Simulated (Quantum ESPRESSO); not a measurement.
# Near-edge structure at the O K edge of SrAs2O6 (P-31m), part 4 of 4

What does one-electron theory with a core hole give for the O K edge of SrAs2O6 (P-31m)?

Quantum ESPRESSO 7.5; X-ray absorption near-edge structure, plane-wave PAW LDA, one-electron final states by a Lanczos continued fraction.

So far. Step 8 (Spectrum with FCH, O atom 4): Main maxima below 24 eV (height): 1.5 eV (2.28), 7.0 eV (2.37), 11.1 eV (1.02), 15.3 eV (0.68) and 18.6 eV (0.52).  Step 8 (Spectrum with FCH, O atom 4): The hole costs E(hole) − E(ground) = 526.35 eV, and the lowest empty level of the hole cell lies at 8.28 eV, which puts the zero at 534.63 eV. One term is added: -8.83 eV, since the hole is spin-paired here and a spin-polarised one costs that much less in the free atom (computed apart).

## 11. Spectrum with FCH, other settings, O atom 4

Another set-up is tried: k mesh from sound to 1×1×1.

The input, xspectra.in:

```
&input_xspectra
   calculation='xanes_dipole', edge='K'
   prefix='x', outdir='tmp', xiabs=3, xe0=6.8412
   xonly_plot=.false., x_save_file='xanes.sav'
   xniter=3000, xcheck_conv=20, xerror=0.005
   xcoordcrys=.false., xepsilon(1)=1, xepsilon(2)=0, xepsilon(3)=0
/
&plot
   xnepoint=413, xemin=-10, xemax=45, terminator=.true., cut_occ_states=.true.
   xgamma=0.4
/
&pseudos
   filecore='../O.wfc'
/
&cut_occ
   cut_desmooth=0.1, cut_stepl=0.05, cut_stepu=0.05, cut_ierror=1e-5
/
1 1 1 0 0 0
```

On the command line:

```console
> OMP_NUM_THREADS=1 mpirun --oversubscribe --bind-to none -np 4 xspectra.x -in xspectra.in > xspectra.out
```

The log of the run:

```text
     [... banner and references ...]
Reading input_file

     calculation: xanes_dipole

     xepsilon  [cartesian coordinates]:   1.000000   0.000000   0.000000

     xonly_plot: FALSE
        => complete calculation: Lanczos + spectrum plot

     filecore (core-wavefunction file): ../O.wfc

     main plot parameters:
        cut_occ_states: TRUE
        gamma_mode:  constant
        -> using xgamma [eV]:  0.40
        xemin [eV]: -10.00
        xemax [eV]:  45.00
        xnepoint:  413
        xe0 [eV]:   6.841200 (energy zero read in input file)

[...]
Results of STEP 1 successfully written in x_save_file
     x_save_file name:
     ->  xanes.sav
     x_save_file version:  2

     ... End STEP 1 ...

     ... Begin STEP 2 ...

     The spectrum is calculated using the following parameters:
        xe0 [eV]:    6.8412
        the occupied states are elimintate from the spectrum
        xemin [eV]: -10.00
        xemax [eV]:  45.00
        xnepoint:  413
        constant broadening parameter [eV]:    0.400
        Core level energy [eV]:  -543.1
         (from electron binding energy of neutral atoms in X-ray data booklet)

     Cross-section successfully written in xanes.dat

     ... End STEP 2 ...

                                END JOB XSpectra
```

Elapsed: 6.3 s, on 4 MPI ranks of Intel Xeon Platinum 8559C (Emerald Rapids), shared host; peak memory 0.13 GiB; 23 s of CPU time.

The run finished. A setting was moved off its sound value on purpose, so it serves as a test and not as the result.

The fault put into the input: the spectrum is summed over the zone centre alone.

Against the first run the r.m.s. difference is 44 %. Another feature, at 8.9 eV (3.18), becomes the highest below 16 eV; the one at 7.0 eV (2.37) is now at 6.6 eV (2.96).

```
E (eV)  first run  this run
  -2.0       0.07      0.07
  -0.5       0.21      0.39
   1.0       1.94      0.69
   2.5       0.58      0.43
   4.0       0.44      0.53
   5.5       1.42      1.65
   7.0       2.36      1.86
   8.5       1.81      1.89
  10.0       0.92      0.85
  11.5       0.93      1.21
  13.0       0.70      0.43
  14.5       0.48      0.52
  16.0       0.55      1.03
  17.5       0.51      0.24
  19.0       0.48      0.43
  20.5       0.51      0.41
  22.0       0.58      0.17
  23.5       0.60      0.71
  25.0       0.72      0.60
  26.5       0.94      0.37
  28.0       0.77      1.02
  29.5       0.81      2.69
  31.0       0.65      0.88
```

## 12. Spectrum with FCH, other settings, O atom 4

A test of how far the spectrum depends on this setting.

Changed against the first core-hole run: reconstruction radius r_paw to 5 bohr.

xspectra.in: that of step 11 with these lines changed.

```diff
@@ -12,3 +12,3 @@
 &pseudos
-   filecore='../O.wfc'
+   filecore='../O.wfc', r_paw(1)=5
 /
@@ -17,2 +17,2 @@
 /
-1 1 1 0 0 0
+5 5 4 0 0 0
```

On the command line:

```console
> OMP_NUM_THREADS=1 mpirun --oversubscribe --bind-to none -np 4 xspectra.x -nk 4 -in xspectra.in > xspectra.out
```

The log of the run:

```text
     [... banner and references ...]
Reading input_file

     calculation: xanes_dipole

     xepsilon  [cartesian coordinates]:   1.000000   0.000000   0.000000

     xonly_plot: FALSE
        => complete calculation: Lanczos + spectrum plot

     filecore (core-wavefunction file): ../O.wfc

     main plot parameters:
        cut_occ_states: TRUE
        gamma_mode:  constant
        -> using xgamma [eV]:  0.40
        xemin [eV]: -10.00
        xemax [eV]:  45.00
        xnepoint:  413
        xe0 [eV]:   6.841200 (energy zero read in input file)

[...]
Results of STEP 1 successfully written in x_save_file
     x_save_file name:
     ->  xanes.sav
     x_save_file version:  2

     ... End STEP 1 ...

     ... Begin STEP 2 ...

     The spectrum is calculated using the following parameters:
        xe0 [eV]:    6.8412
        the occupied states are elimintate from the spectrum
        xemin [eV]: -10.00
        xemax [eV]:  45.00
        xnepoint:  413
        constant broadening parameter [eV]:    0.400
        Core level energy [eV]:  -543.1
         (from electron binding energy of neutral atoms in X-ray data booklet)

     Cross-section successfully written in xanes.dat

     ... End STEP 2 ...

                                END JOB XSpectra
```

Elapsed: 57 s, on 4 MPI ranks; peak memory 0.15 GiB; 3.8 min of CPU time.

A radius that reaches the neighbours lies outside the range of the PAW reconstruction, so the change is an artefact.

The scaled spectrum changes by 45 % r.m.s. Another feature, at 1.2 eV (3.68), becomes the highest below 16 eV; the one at 7.0 eV (2.37) is now at 6.6 eV (2.39).

```
E (eV)  first run  this run
  -2.0       0.07      0.11
  -0.5       0.21      0.34
   1.0       1.94      3.26
   2.5       0.58      0.90
   4.0       0.44      0.76
   5.5       1.42      2.10
   7.0       2.36      2.25
   8.5       1.81      1.53
  10.0       0.92      0.82
  11.5       0.93      0.70
  13.0       0.70      0.36
  14.5       0.48      0.18
  16.0       0.55      0.17
  17.5       0.51      0.09
  19.0       0.48      0.05
  20.5       0.51      0.05
  22.0       0.58      0.07
  23.5       0.60      0.10
  25.0       0.72      0.15
  26.5       0.94      0.25
  28.0       0.77      0.28
  29.5       0.81      0.35
  31.0       0.65      0.34
```

## 13. With and without the hole

Both curves are counted from their own zero, so only the shift of weight within the empty states shows.

```
E (eV)  no hole   FCH
  -2.0     0.06  0.07
  -1.0     0.09  0.13
   0.0     0.24  0.40
   1.0     1.03  1.94
   2.0     1.49  1.46
   3.0     0.37  0.35
   4.0     0.69  0.44
   5.0     0.85  1.14
   6.0     1.22  1.75
   7.0     2.01  2.36
   8.0     2.17  1.95
   9.0     2.01  1.64
  10.0     1.27  0.92
  11.0     1.31  1.01
  12.0     0.86  0.73
  13.0     0.85  0.70
  14.0     0.60  0.51
  15.0     0.75  0.63
  16.0     0.55  0.55
  17.0     0.53  0.51
  18.0     0.52  0.47
  19.0     0.45  0.48
  20.0     0.46  0.50
  21.0     0.50  0.53
  22.0     0.54  0.58
  23.0     0.52  0.57
  24.0     0.55  0.62
  25.0     0.53  0.72
  26.0     0.70  0.77
  27.0     0.68  0.87
  28.0     0.74  0.77
  29.0     0.78  0.80
  30.0     0.70  0.79
  31.0     0.61  0.65
  32.0     0.54  0.57
```

With each curve scaled to its own mean, the area from −2 to 6 eV with the hole is 6.7 against 5.4, and the centre of weight from −1 to 20 eV moves by -0.6 eV: the hole pulls the absorber's empty states down.

## 14. What came out

* absorber and edge: O K, atom 4 of the ground-state input (counted from 1)
* surroundings: 2 As at 1.84 Å (bent, 100°, site symmetry m)
* highest intensity below 16 eV: 7.0 eV above the zero, height 2.37
* photon energy of the zero, with the added terms: 525.8 eV (raw 534.6 eV; LDA puts this hole about 4 eV below PBE, itself good to a few eV)

In words: The O K edge of atom 4, with 2 As at 1.84 Å (bent, 100°, site symmetry m), has its highest intensity of the first 16 eV at 7.0 eV above the zero, near 533 eV in photon energy (LDA puts this hole about 4 eV below PBE, itself good to a few eV), 2.4 times the mean level of the first 20 eV (Lorentzian half width 0.4 eV). With each curve scaled to its own mean, the area from −2 to 6 eV with the hole is 6.7 against 5.4, and the centre of weight from −1 to 20 eV moves by -0.6 eV: the hole pulls the absorber's empty states down. At the O K edge of atom 4 polarisation matters most near 1.2 eV, where the curves differ by 1.4 on this scale. The holes are only 4.9 Å apart, so the shape is probably not converged with cell size; no larger cell was run here. The structure is a computed Materials Project entry and may be a hypothetical form.

[Banner, clock and machine lines of the logs are left out without a mark of their own.]

[Logs are printed without paths, hosts, clocks, repeated set-up lines and the standing remarks that a program may print on its own settings, such as how far it seeks lower states.]

[Hosts, paths, dates, database ids (printed as entryN), source tags and the programs' standing remarks are cut or masked in the printed files.]

[Lists of maxima count a maximum above −3 eV only where it reaches 4 % of the highest in the window and stands out from its surroundings by 2 % of it (1.5 % where it reaches 55 %); shoulders and weaker maxima are passed over, and of the rest the first, up to two pre-edge ones and the few strongest are named.]
